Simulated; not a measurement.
# CaSn (Cmcm): Migdal–Eliashberg transition temperature, part 2 of 2

Wanted: λ, ω_log and Tc of CaSn (Cmcm). The cell shown first is a relaxed one, from steps not shown here.

DFT PBEsol, scalar-relativistic, plane waves, PAW.

So far, coupling constant λ: step 2 (resistivity: q 2×2×2, k 6×6×6, scattering 8×8×8) 0.358.

### Step 3. Electron–phonon run: q 2×2×2, k 6×6×6, scattering 12×12×12

The next rung changes the scattering mesh, which samples the Fermi surface.

input.yaml reads:

```yaml
crystal:
  lattice:
    - [2.3637293832, -5.7214213418, 0.0]
    - [2.3637293832, 5.7214213418, 0.0]
    - [0.0, 0.0, 4.3398163943]
  atoms:
    - { symbol: Ca, position: [0.1344524373, 0.8655475627, 0.25] }
    - { symbol: Ca, position: [0.8655475627, 0.1344524373, 0.75] }
    - { symbol: Sn, position: [0.4150826163, 0.5849173837, 0.25] }
    - { symbol: Sn, position: [0.5849173837, 0.4150826163, 0.75] }
kpoints:
  mp_grid: { grid: [6, 6, 6] }
hamiltonian:
  xc: pbesol
scf:
  occupations: { method: methfessel_paxton, width: 0.2 }
output:
  eigenvalues: true
phonons:
  method: dfpt
  qmesh: [2, 2, 2]
  temperatures: { t_max: 1000, t_step: 50 }
  qpath:
    path:
      - [[0.0, 0.0, 0.0], [-0.5, 0.5, 0.0], [-0.29267049, 0.70732951, 0.0]]
      - [[0.29267049, 0.29267049, 0.0], [0.0, 0.0, 0.0], [0.0, 0.0, 0.5], [0.29267049, 0.29267049, 0.5]]
      - [[-0.29267049, 0.70732951, 0.5], [-0.5, 0.5, 0.5], [-0.5, 0.5, 0.0]]
      - [[0.0, 0.0, 0.0], [0.0, 0.5, 0.0], [0.0, 0.5, 0.5], [0.0, 0.0, 0.5], [-0.5, 0.5, 0.5]]
    npoints: 10
  electrical_resistivity:
    mesh: [12, 12, 12]
    temperatures: [20.0, 50.0, 80.0, 100.0, 150.0, 200.0, 273.0, 300.0, 400.0, 500.0, 600.0, 800.0]
  superconductivity: { mesh: [12, 12, 12] }
```

The run is started by

```sh
$ dft run input.yaml --threads 8 --pin off --max-ram 16384MiB --backend cpu --events-out ev --progress --plain --runs-dir out
```

Numbers of over 12 decimals in the logs are rounded to 6 here.

The log of the run:

```text
[...]
Crystal: 4 atoms, lattice volume = 117.382 Å³
Basis set: ecut = 420 eV, 2283 PW (Γ), exchange–correlation on 90×90×60 points (8 copies of the dense FFT grid, shifted against one another)
Bands: 29, of which v1, the nominal top of the filled ones, is band 24 counted from 1 (23 counted from 0)
Symmetry: 8 space group operations
k-points: 52 of 216
[...]
SCF iter   1: F=—  HF=-15489.800163 eV  |F-HF|=—  |Δ(HF+E_count)|=         —  Δρ=3.04e-3  dr2=1.01e-2  ethr=1.77e-3  ⟨swp⟩=9.3  Hψ=8005  notcnv=0
[...]
SCF iter  10: F=-15489.796985 eV  HF=-15489.796985 eV  |F-HF|=0.00e0  |Δ(HF+E_count)|=  7.28e-12  S|Δr|=    0.00e0  Δρ=6.42e-8  dr2=5.46e-12  ethr=1.00e-12  ⟨swp⟩=8.0  Hψ=7784  notcnv=0
SCF 1 converged in 10 iterations: F = -15489.796985 eV  dr2 = 5.46e-12
[...]
SCF iter   3: F=-15489.796985 eV  HF=-15489.796985 eV  |F-HF|=0.00e0  |Δ(HF+E_count)|=  1.09e-11  S|Δr|=    0.00e0  Δρ=6.78e-8  dr2=8.43e-12  ethr=1.00e-12  ⟨swp⟩=5.0  Hψ=3966  notcnv=0
SCF 2 converged in 3 iterations: F = -15489.796985 eV  dr2 = 8.43e-12
[...]
NSCF: frozen V_eff on 52 k-points
[...]
SCF iter   1: F=—  HF=-15489.800163 eV  |F-HF|=—  |Δ(HF+E_count)|=         —  Δρ=3.04e-3  dr2=1.01e-2  ethr=1.77e-3  ⟨swp⟩=9.3  Hψ=8005  notcnv=0
[...]
SCF iter  10: F=-15489.796985 eV  HF=-15489.796985 eV  |F-HF|=0.00e0  |Δ(HF+E_count)|=  7.28e-12  S|Δr|=    0.00e0  Δρ=6.41e-8  dr2=5.42e-12  ethr=1.00e-12  ⟨swp⟩=3.3  Hψ=3304  notcnv=0
SCF 3 converged in 10 iterations: F = -15489.796985 eV  dr2 = 5.42e-12
[...]
SCF converged after 10 iterations
[...]
Free energy (F): -15489.796985 eV
[...]
Internal energy: -15489.795412 eV  (E = F + TS)
E sigma→0 (E₀):  -15489.796592 eV
Entropy (-TS):   -0.001574 eV (-0.393 meV/atom)
Fermi energy:    8.634607 eV
[...]
--- Band table (eV; the first three rows and the last of 52) ---
  k-point 0: bands = [... 20 lower, 6.1012, 7.1965, 7.5615, 8.7948, 9.3558, 9.5606, 10.8188, 11.5885, ... 1 higher]
  k-point 1: bands = [... 20 lower, 6.2829, 6.3159, 7.2507, 8.9706, 9.4721, 9.8884, 10.3957, 10.4938, ... 1 higher]
  k-point 2: bands = [... 20 lower, 5.7125, 6.6647, 7.4301, 8.3130, 8.3432, 9.2230, 10.5495, 11.2567, ... 1 higher]
  k-point 51: bands = [... 20 lower, 5.0915, 5.0915, 7.9792, 7.9792, 9.6200, 9.6200, 11.2396, 11.2396, ... 1 higher]
[...]
ASR residual: 5.968e-5 → 0.000e0 eV/Å²; symmetrization residual: 2.539e-7 eV/Å²
  ASR residual per site (eV/Å²): 8.25e-6 8.25e-6 5.97e-5 5.97e-5
[...]
--- Phonons (arbitrary-q DFPT): 6 irreducible q on the 2×2×2 mesh ---
[...]
interpolated dispersion: 114 rows × 12 modes
[...]
--- Electrical resistivity: potentials and phonons of a 2×2×2 supercell ---
[...]
at the Fermi level of each mesh (of a tensor a third of its trace):
[...]
12×12×12                     1.1188              3.0843    0.3730    0.3633          11.100
          6×6×6                     0.9475              2.9777    0.3252    0.3159          10.935
          3×3×3                     1.0005              2.5640    0.3972    0.3862          10.921
  resistivity on the deck's mesh, µΩ·cm:
[...]
20.00     3.0382e-1              no     2.7609e-1     4.2562e-1     2.0974e-1       4.5018e-1         3.3192e-1
     50.00      3.8935e0              no      3.6555e0      5.4440e0      2.5810e0        4.3999e0          3.8880e0
     80.00      9.2496e0              no      8.5128e0      1.2934e1      6.3019e0        9.8002e0          9.1204e0
    100.00      1.2938e1              no      1.1813e1      1.8096e1      8.9037e0        1.3468e1          1.2731e1
    150.00      2.1725e1              no      1.9629e1      3.0423e1      1.5123e1        2.2352e1          2.1348e1
    200.00      2.9919e1              no      2.6854e1      4.1967e1      2.0935e1        3.0874e1          2.9383e1
    273.00      4.1149e1              no      3.6624e1      5.7892e1      2.8933e1        4.2920e1          4.0384e1
    300.00      4.5137e1              no      4.0050e1      6.3580e1      3.1783e1        4.7295e1          4.4285e1
    400.00      5.9327e1              no      5.2040e1      8.3986e1      4.1956e1        6.3253e1          5.8150e1
    500.00      7.2835e1              no      6.3147e1      1.0369e2      5.1666e1        7.8941e1          7.1327e1
    600.00      8.5888e1              no      7.3586e1      1.2302e2      6.1053e1        9.4462e1          8.4044e1
    800.00      1.1119e2              no      9.3037e1      1.6134e2      7.9187e1        1.2524e2          1.0865e2
[...]
vibrations of 8 cells: unjudged by the run; compare a larger repeat
[...]
--- Superconductivity: potentials and phonons of a 2×2×2 supercell ---
           mesh         λ    ħω_log (meV)  μ* declared at (meV)
       12×12×12    0.3730          11.100               13.909
          6×6×6    0.3252          10.935               13.618
          3×3×3    0.3972          10.921               13.306
  λ by the species' shares of the modes' patterns: Ca 0.1369, Sn 0.2362
[...]
0.08      0.591         0.601         0.529         0.529         0.577         0.577          0.577
      0.10      0.354         0.359         0.307         0.307         0.345         0.345          0.345
      0.12      0.190         0.192         0.160         0.160         0.189         0.188          0.188
      0.13      0.131         0.133         0.110         0.110         0.134         0.133          0.133
      0.14      0.087         0.088    none_found    none_found    none_found    none_found     none_found
      0.16      0.032         0.033    none_found    none_found    none_found    none_found     none_found
      0.20      0.001         0.001    none_found    none_found    none_found    none_found     none_found
  none_found: no transition down to 0.1 K
[...]
vibrations of 8 cells: unjudged by the run; compare a larger repeat
[...]
```

It took 9.3 min on 8 threads of Arm Neoverse V1, shared host; peak memory 4.2 GiB; 70 min of CPU time.

This step gave:

```
resistivity at 300 K                 : 45.14 μΩ cm, mean of the axes
coupling constant λ                  : 0.373
density of states at the Fermi level : 1.119 states/eV a spin and cell
log mean phonon energy ħω_log        : 11.1 meV
transport coupling constant λ_tr     : 0.3653, 0.3652, 0.3593 (xx, yy, zz)
Drude plasma energy                  : 3.137, 2.522, 3.513 eV (xx, yy, zz)
resistivity times mean free path     : 27.48, 36.71, 18.64 × 10⁻¹⁶ Ω m² (xx, yy, zz)
second-moment phonon energy ħω₂      : 13.91 meV
```

An empty cell: under 1 mK by a formula, or no transition down to the floor of the Eliashberg search. Transition temperatures:

```csv
μ*,McMillan Tc (K),Allen–Dynes Tc (K),isotropic Fermi-surface Tc (K),isotropic full bandwidth Tc (K),anisotropic Fermi-surface Tc (K),anisotropic full bandwidth Tc (K),anisotropic narrow window Tc (K)
0.08,0.591,0.601,0.529,0.529,0.577,0.577,0.577
0.1,0.354,0.359,0.307,0.307,0.345,0.345,0.345
0.12,0.19,0.192,0.16,0.16,0.189,0.188,0.188
0.13,0.131,0.133,0.11,0.11,0.134,0.133,0.133
0.14,0.0871,0.0882,-,-,-,-,-
0.16,0.0322,0.0326,-,-,-,-,-
0.2,0.00138,0.00139,-,-,-,-,-
```

The Eliashberg function α²F has structure finer than the step of the table below, so its rows give means over 0.5 meV, whole bins alone (the curve runs from 0.089 to 22.8 meV). Peaks (meV: height): α²F 7.60: 0.232, 9.39: 0.228, 15.83: 0.218, 17.26: 0.211, 20.65: 0.369, 21.91: 0.443; α²F tr 7.60: 0.220, 9.39: 0.236, 15.83: 0.239, 17.43: 0.238, 20.65: 0.353, 21.91: 0.416.

Eliashberg function α²F against phonon energy; means over each step:

```csv
phonon energy (meV),α²F,α²F tr
0.5,0,0
1.0,1.2e-4,8.8e-6
1.5,5.8e-4,1.9e-4
2.0,0.00148,5.5e-4
2.5,0.00304,0.00131
3.0,0.00551,0.00280
3.5,0.00908,0.00538
4.0,0.0141,0.00930
4.5,0.0213,0.0150
5.0,0.0284,0.0221
5.5,0.0375,0.0336
6.0,0.0527,0.0511
6.5,0.114,0.0922
7.0,0.178,0.156
7.5,0.215,0.204
8.0,0.196,0.202
8.5,0.123,0.132
9.0,0.151,0.150
9.5,0.189,0.203
10.0,0.136,0.152
10.5,0.0841,0.0873
11.0,0.0133,0.0145
11.5,7.4e-5,6.3e-5
12.0,0,0
12.5,0,0
13.0,0,0
13.5,0.00811,0.00810
14.0,0.0614,0.0593
14.5,0.0942,0.0890
15.0,0.125,0.130
15.5,0.153,0.168
16.0,0.150,0.172
16.5,0.0587,0.0658
17.0,0.129,0.145
17.5,0.195,0.220
18.0,0.174,0.187
18.5,0.169,0.169
19.0,0.134,0.133
19.5,0.132,0.136
20.0,0.202,0.187
20.5,0.324,0.302
21.0,0.274,0.279
21.5,0.271,0.269
22.0,0.391,0.348
22.5,0.0786,0.0587
```

The Eliashberg function α²F has structure finer than the step of the table below, so its rows give means over 1 meV, whole bins alone (the curve runs from 0.089 to 22.8 meV). Peaks (meV: height): α²F 7.6: 0.232, 9.4: 0.228, 15.8: 0.218, 17.3: 0.211, 20.7: 0.369, 21.9: 0.443; Ca 15.8: 0.0912, 17.3: 0.169, 20.7: 0.312, 21.9: 0.304; Sn 7.6: 0.208, 9.4: 0.209, 15.8: 0.126, 18.3: 0.0553, 22.1: 0.141.

Table of Eliashberg function α²F by phonon energy; means over each step:

```csv
phonon energy (meV),α²F,Ca,Sn
1,1.5e-4,2.5e-5,1.0e-4
2,0.00159,3.8e-4,0.00122
3,0.00562,0.00126,0.00438
4,0.0145,0.00293,0.0115
5,0.0287,0.00522,0.0235
6,0.0581,0.00888,0.0492
7,0.177,0.0210,0.156
8,0.187,0.0191,0.168
9,0.153,0.0138,0.139
10,0.138,0.00801,0.130
11,0.0221,8.7e-4,0.0212
12,0,0,0
13,1.8e-5,8.9e-6,8.9e-6
14,0.0575,0.0230,0.0345
15,0.122,0.0532,0.0690
16,0.132,0.0567,0.0754
17,0.129,0.0995,0.0295
18,0.178,0.131,0.0467
19,0.136,0.101,0.0348
20,0.213,0.187,0.0259
21,0.282,0.222,0.0599
22,0.306,0.207,0.0985
```

Anisotropic full-bandwidth solution, weighted at the Fermi level. Gaps:

```csv
mu*,T (K),mean gap (meV),5 % (meV),95 % (meV),mean Z
0.1,0.0862,0.0506,0.0377,0.0615,1.37
0.1,0.172,0.0483,0.0359,0.0586,1.37
0.1,0.259,0.0389,0.029,0.0473,1.37
0.1,0.31,0.0263,0.0196,0.032,1.37
0.13,0.0333,0.0193,0.0134,0.0244,1.37
0.13,0.0666,0.0184,0.0127,0.0232,1.37
0.13,0.0998,0.0148,0.0102,0.0187,1.37
0.13,0.12,0.00996,0.00691,0.0126,1.37
```

The dTc/da2F by phonon energy:

```csv
phonon energy (meV),dTc/da2F (K/meV)
1.0,-
1.5,2.31
2.0,1.92
2.5,1.65
3.0,1.44
3.5,1.30
4.0,1.17
4.5,1.06
5.0,0.980
5.5,0.907
6.0,0.844
6.5,0.789
7.0,0.741
7.5,0.697
8.0,0.659
8.5,0.624
9.0,0.592
9.5,0.564
10.0,0.537
10.5,0.513
11.0,0.491
11.5,0.470
12.0,0.452
12.5,0.434
13.0,0.418
13.5,0.402
14.0,0.388
14.5,0.374
15.0,0.361
15.5,0.350
16.0,0.338
16.5,0.328
17.0,0.318
17.5,0.309
18.0,0.300
18.5,0.291
19.0,0.283
19.5,0.275
20.0,0.267
20.5,0.261
21.0,0.254
21.5,0.248
22.0,0.241
22.5,0.235
```

Table of share of the Fermi-level states by lambda of a state:

```csv
lambda of a state,share of the Fermi-level states
0.2580,0.0136
0.2680,0.0034
0.2780,0.0054
0.2890,0.0071
0.2990,0.0381
0.3100,0.0402
0.3200,0.0299
0.3300,0.0364
0.3410,0.0656
0.3510,0.0911
0.3620,0.113
0.3720,0.102
0.3820,0.0385
0.3930,0.105
0.4030,0.169
0.4140,0.0342
0.4240,0.0254
0.4340,0.0239
0.4450,0.0202
0.4550,0
0.4660,0.0021
0.4760,0.011
0.4860,0.0145
0.4970,0.0109
```

### Step 4. Summary of results

* meshes: q 2×2×2, k 6×6×6, scattering 12×12×12
* coupling constant λ: 0.373
* log mean phonon energy ħω_log: 11.1 meV
* Allen–Dynes Tc at μ* = 0.1: 0.359 K
* Allen–Dynes Tc at μ* = 0.13: 0.133 K
* anisotropic Eliashberg Tc at μ* = 0.1: 0.345 K
* anisotropic Eliashberg Tc at μ* = 0.13: 0.133 K

In words: In the last run (PBEsol, q 2×2×2, k 6×6×6, scattering 12×12×12), with λ = 0.37 and ħω_log = 11.1 meV, Tc at μ* = 0.13 is 0.13 K by McMillan's formula, 0.13 K by Allen and Dynes's and 0.13 K by the anisotropic Eliashberg equations. Measured: transition temperature: 4.1 K (Tc from resistance and magnetisation; extrinsic origin from surface Sn not ruled out; four-probe resistance and magnetisation; melt-grown single crystal, air-sensitive; “Evidence of topological edge states in a superconducting nonsymmorphic nodal-line semimetal”, 2021, arxiv:2105.03285). At μ* = 0.13 the calculation gives 0.13 K, far below it; λ may be underestimated on these meshes, μ* may be smaller, or the pairing may not be by phonons alone. Raising μ* from 0.10 to 0.16 lowers the Allen–Dynes value from 0.36 to 0.033 K. The mean gap at a quarter of Tc gives 2Δ/k_B Tc = 3.37, against 3.53 in weak-coupling theory. The gap spreads from 0.013 to 0.024 meV over nine tenths of the Fermi surface. By the run's own test λ is not converged in the fine mesh: it moves by 13 % between the two finest, and by up to 840 % in the other runs. The run's transport test calls it not converged in the mesh; ρ(300 K) moves by 10 % in the component that moves most. Over the runs, λ takes the values 0.358 and 0.373, in the order shown. μ* is a typed number, phonons are harmonic, and spin fluctuations are left out; at μ* = 0.13 McMillan's formula turns 1 % in λ into about 9.0 % in Tc.

[Logs are printed without paths, hosts, clocks, repeated set-up lines and the standing remarks that a program may print on its own settings, such as how far it seeks lower states.]

[Hosts, paths, dates, database ids (printed as entryN), source tags and the programs' standing remarks are cut or masked in the printed files.]
